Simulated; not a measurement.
# Electron–phonon scattering in LuNi2B2C (I4/mmm)

Question: is the lattice of LuNi2B2C (I4/mmm) stable, and if so, what are its coupling constant and resistivity?

Method: DFT PBEsol, scalar-relativistic, plane waves, PAW.

**Measured values to reproduce.**

“Superconducting properties of YxLu(1-x)Ni2B2C and La3Ni2B2N3: A comparison between experiment and Eliashberg theory” (1999, arxiv:cond-mat/9911305) reports for LuNi2B2C, by specific heat (annealed polycrystal, induction melted): Sommerfeld coefficient γ (normal state, 9 T, extrapolated to T = 0) 20.6 ± 0.2 mJ/(mol K²).

Most raw output is cut from this account.

### Step 1. Set-up

The structure is tetragonal, space group I4/mmm (No. 139). The conventional cell has a = 3.466 Å, b = 3.466 Å, c = 10.546 Å, α = 90.00°, β = 90.00°, γ = 90.00°. Nearest to Lu lie 4 C at 2.45 Å and 8 B at 2.87 Å. Nearest to Ni lie 4 B at 2.08 Å. B has 1 C at 1.49 Å and 4 Ni at 2.08 Å and 4 Lu at 2.87 Å nearest. Nearest to C lie 2 B at 1.49 Å and 4 Lu at 2.45 Å. Farther neighbours are not listed.

### Step 2. A first look on a coarse mesh

A single point on a coarse mesh shows the starting pressure, whether the crystal is a metal and what a step costs.

The input, input.yaml:

```yaml
crystal:
  lattice:
    - [-1.733008, 1.733008, 5.27319]
    - [1.733008, -1.733008, 5.27319]
    - [1.733008, 1.733008, -5.27319]
  atoms:
    - { symbol: Lu, position: [0.0, 0.0, 0.0] }
    - { symbol: Ni, position: [0.75, 0.25, 0.5] }
    - { symbol: Ni, position: [0.25, 0.75, 0.5] }
    - { symbol: B, position: [0.359018, 0.359018, 0.0] }
    - { symbol: B, position: [0.640982, 0.640982, 0.0] }
    - { symbol: C, position: [0.5, 0.5, 0.0] }
kpoints:
  mp_grid: { grid: [8, 8, 8] }
hamiltonian:
  xc: pbesol
scf:
  occupations: { method: gaussian, width: 0.1 }
output:
  forces: true
  stress: true
  eigenvalues: true
```

Command:

```console
$ dft run input.yaml --threads 16 --pin off --max-ram 61440MiB --backend cuda --events-out ev --progress --plain --runs-dir out --max-vram 78GiB
```

It took 2.9 s on 1 × NVIDIA GB200 with 16 threads of Arm Neoverse V2, shared host; peak memory 1.1 GiB; 5.1 s of CPU time.

This run has no spin polarisation, although Ni can carry a moment.

This step gave:

| Quantity | Value |
| --- | --- |
| pressure | -5.444 GPa |
| volume per atom | 10.56 Å³/atom |
| metallic on mesh | yes |
| gap on the k-mesh | 0 eV |

The start is at -5.4 GPa on this mesh and has no gap.

### Step 3. Relaxation

Lattice constant and positions set the bands and the force constants, so the cell is relaxed first.

input.yaml: that of step 2 with these lines changed.

```diff
@@ -13,3 +13,3 @@
 kpoints:
-  mp_grid: { grid: [8, 8, 8] }
+  mp_grid: { grid: [10, 10, 10] }
 hamiltonian:
@@ -22 +22,6 @@
   eigenvalues: true
+relax:
+  adjacent_minimum: "off"
+  f_tol: 0.005
+  max_steps: 80
+  cell: { stress_tol: 0.05 }
```

Run time: 18 s. Hardware: 1 × NVIDIA GB200 with 16 threads; peak memory 1.2 GiB.

The steps of the relaxation:

```
step  energy less that of the first step (eV)  largest force component (eV/Å)  pressure (GPa)  volume (Å³)
   1                                   0.0000                          0.2700           -5.44        63.35
   2                                  -0.0334                          0.2203           -1.74        62.11
   3                                  -0.0389                          0.1010            0.16        61.50
   4                                  -0.0393                          0.0446            0.10        61.50
   5                                  -0.0394                          0.0005            0.00        61.52
   6                                  -0.0374                          0.0002           -0.02        61.52
```

The log counts 1 steps on a newly chosen plane-wave basis, not all of them marked here; energy and pressure can jump at such steps.

The run keeps the 16 symmetry operations that it works with, so distortions that break them were not tested.

```
conventional cell, symmetrised  before   after  change
                         a (Å)   3.466   3.424  -1.2 %
                         b (Å)   3.466   3.424  -1.2 %
                         c (Å)  10.546  10.495  -0.5 %
              volume (Å³/atom)   10.56   10.25  -2.9 %
```

The relaxed structure:

```xyz
6
Lattice="-1.7120 1.7120 5.2475 1.7120 -1.7120 5.2475 1.7120 1.7120 -5.2475" Properties=species:S:1:pos:R:3 pbc="T T T"
Lu    0.0000    0.0000    0.0000
Ni    0.0000    1.7120    2.6238
Ni    1.7120    0.0000    2.6238
B     0.0000    0.0000    3.7591
B     0.0000    0.0000    6.7360
C     0.0000    0.0000    5.2475
```

This step gave:

| Property | Result |
| --- | --- |
| pressure | -0.02488 GPa |
| volume per atom | 10.25 Å³/atom |

The largest force is now 2.4e-4 eV/Å and the largest stress component 0.029 GPa.

### Step 4. Tight relaxation

Phonons are second derivatives about the minimum, so the remaining forces must be small: the thresholds are tightened.

The input, input.yaml:

```yaml
crystal:
  lattice:
    - [-1.7119872837, 1.7119872837, 5.2475232761]
    - [1.7119872837, -1.7119872837, 5.2475232761]
    - [1.7119872837, 1.7119872837, -5.2475232761]
  atoms:
    - { symbol: Lu, position: [0.0, 0.0, 0.0] }
    - { symbol: Ni, position: [0.75, 0.25, 0.5] }
    - { symbol: Ni, position: [0.25, 0.75, 0.5] }
    - { symbol: B, position: [0.3581758986, 0.3581758986, 0.0] }
    - { symbol: B, position: [0.6418241014, 0.6418241014, 0.0] }
    - { symbol: C, position: [0.5, 0.5, 0.0] }
kpoints:
  mp_grid: { grid: [12, 12, 12] }
hamiltonian:
  xc: pbesol
scf:
  occupations: { method: methfessel_paxton, width: 0.2 }
output:
  forces: true
  stress: true
  eigenvalues: true
relax:
  adjacent_minimum: "off"
  f_tol: 0.001
  max_steps: 60
  cell: { stress_tol: 0.01 }
```

Run time: 12 s. Hardware: 1 × NVIDIA GB200 with 16 threads; peak memory 1.2 GiB.

The steps of the relaxation:

```
step  energy less that of the first step (eV)  largest force component (eV/Å)  pressure (GPa)  volume (Å³)
   1                                   0.0000                          0.0688           -0.02        61.52
   2                                  -0.0003                          0.0498           -0.06        61.53
   3                                  -0.0006                          0.0078            0.23        61.43
   4                                  -0.0005                          0.0049           -0.08        61.52
   5                                  -0.0005                          0.0133            0.03        61.49
   6                                  -0.0005                          0.0017           -0.04        61.51
   7                                  -0.0005                          0.0001            0.00        61.50
   8                                  -0.0005                          0.0000            0.00        61.50
   9                                  -0.0005                          0.0000            0.00        61.50
  10                                  -0.0005                          0.0000            0.00        61.50
```

The log counts 2 steps on a newly chosen plane-wave basis, not all of them marked here; energy and pressure can jump at such steps. Relaxation step 5 was tried and not accepted.

```
conventional cell, symmetrised  before   after  change
                         a (Å)   3.424   3.428  +0.1 %
                         b (Å)   3.424   3.428  +0.1 %
                         c (Å)  10.495  10.466  -0.3 %
              volume (Å³/atom)   10.25   10.25  -0.0 %
```

Final coordinates:

```xyz
6
Lattice="-1.7140 1.7140 5.2332 1.7140 -1.7140 5.2332 1.7140 1.7140 -5.2332" Properties=species:S:1:pos:R:3 pbc="T T T"
Lu    0.0000    0.0000    0.0000
Ni    0.0000    1.7140    2.6166
Ni    1.7140    0.0000    2.6166
B     0.0000    0.0000    3.7434
B     0.0000    0.0000    6.7230
C     0.0000    0.0000    5.2332
```

This step gave:

- pressure: -4.19e-5 GPa

The largest force is now 2.0e-6 eV/Å and the largest stress component 3.9e-4 GPa, small enough for phonons.

### Step 5. Resistivity: q 4×4×4, k 12×12×12, scattering 16×16×16

Phonons, couplings and the Boltzmann equation in one run.

The input, input.yaml:

```yaml
crystal:
  lattice:
    - [-1.7140161661, 1.7140161661, 5.233208164]
    - [1.7140161661, -1.7140161661, 5.233208164]
    - [1.7140161661, 1.7140161661, -5.233208164]
  atoms:
    - { symbol: Lu, position: [0.0, 0.0, 0.0] }
    - { symbol: Ni, position: [0.75, 0.25, 0.5] }
    - { symbol: Ni, position: [0.25, 0.75, 0.5] }
    - { symbol: B, position: [0.3576610214, 0.3576610214, 0.0] }
    - { symbol: B, position: [0.6423389786, 0.6423389786, 0.0] }
    - { symbol: C, position: [0.5, 0.5, 0.0] }
kpoints:
  mp_grid: { grid: [12, 12, 12] }
hamiltonian:
  xc: pbesol
scf:
  occupations: { method: methfessel_paxton, width: 0.2 }
output:
  eigenvalues: true
phonons:
  method: dfpt
  qmesh: [4, 4, 4]
  temperatures: { t_max: 1000, t_step: 50 }
  qpath:
    path:
      - [0.0, 0.0, 0.0]
      - [0.0, 0.0, 0.5]
      - [0.25, 0.25, 0.25]
      - [0.0, 0.5, 0.0]
      - [0.0, 0.0, 0.0]
      - [0.5, 0.5, -0.5]
    npoints: 6
  electrical_resistivity:
    mesh: [16, 16, 16]
    temperatures: [20.0, 50.0, 80.0, 100.0, 150.0, 200.0, 273.0, 300.0, 400.0, 500.0, 600.0, 800.0]
  superconductivity: { mesh: [16, 16, 16] }
```

The job ended after 7.4 min (1 × NVIDIA GB200 with 16 threads; peak memory 19 GiB).

Numbers from this step:

```yaml
zero_point_energy: 0.4301 eV/cell
share_of_imaginary_modes_in_the_plain_interpolation_between_solved_wavevectors: 0
highest_frequency_solved_or_plainly_interpolated: 1322 cm⁻¹
debye_temperature_second_moment: 903 K
resistivity_at_300_k: 38.77 μΩ cm, mean of the axes
coupling_constant_lambda: 0.8732
density_of_states_at_the_fermi_level: 1.704 states/eV a spin and cell
log_mean_phonon_energy_omega_log: 21.89 meV
transport_coupling_constant_lambda_tr: 0.8953, 0.8953, 0.888 (xx, yy, zz)
drude_plasma_energy: 4.71, 4.71, 4.636 eV (xx, yy, zz)
resistivity_times_mean_free_path: 9.783, 9.783, 9.584 × 10⁻¹⁶ Ω m² (xx, yy, zz)
second_moment_phonon_energy_omega: 36.59 meV
```

The Eliashberg function α²F has structure finer than the step of the table below, so its rows give means over 5 meV, whole bins alone (the curve runs from 0.64 to 163 meV). Peaks (meV: height): α²F 9.6: 0.258, 13.4: 0.451, 58.2: 0.967, 60.8: 0.57, 105.6: 0.504, 161.9: 0.143; α²F tr 9.6: 0.321, 13.4: 0.435, 58.2: 1.06, 105.6: 0.453, 161.9: 0.229.

Eliashberg function α²F against phonon energy; means over each step:

```
phonon energy (meV)     α²F  α²F tr
                  5  0.0150  0.0163
                 10   0.176   0.193
                 15   0.310   0.309
                 20   0.186   0.169
                 25   0.176   0.166
                 30   0.125   0.118
                 35  0.0712  0.0792
                 40  0.0330  0.0335
                 45  0.0656  0.0587
                 50   0.118   0.119
                 55   0.362   0.412
                 60   0.562   0.599
                 65  0.0342  0.0395
                 70       0       0
                 75       0       0
                 80       0       0
                 85       0       0
                 90       0       0
                 95       0       0
                100       0       0
                105   0.200   0.178
                110  0.0168  0.0105
                115       0       0
                120       0       0
                125       0       0
                130       0       0
                135       0       0
                140       0       0
                145       0       0
                150       0       0
                155       0       0
                160  0.0284  0.0451
```

By its own test the run is not converged in the mesh. λ = 0.873 and 38.8 μΩ cm at 300 K. The run's own test puts 11 % between its two finest meshes on the component of the resistivity at 300 K that moves most, so it is not converged. By the run's own test λ moves by 17 % between its two finest scattering meshes.

(Continued in part 2 of 3.)

[Logs are printed without paths, hosts, clocks, repeated set-up lines and the standing remarks that a program may print on its own settings, such as how far it seeks lower states.]

[Hosts, paths, dates, database ids (printed as entryN), source tags and the programs' standing remarks are cut or masked in the printed files.]
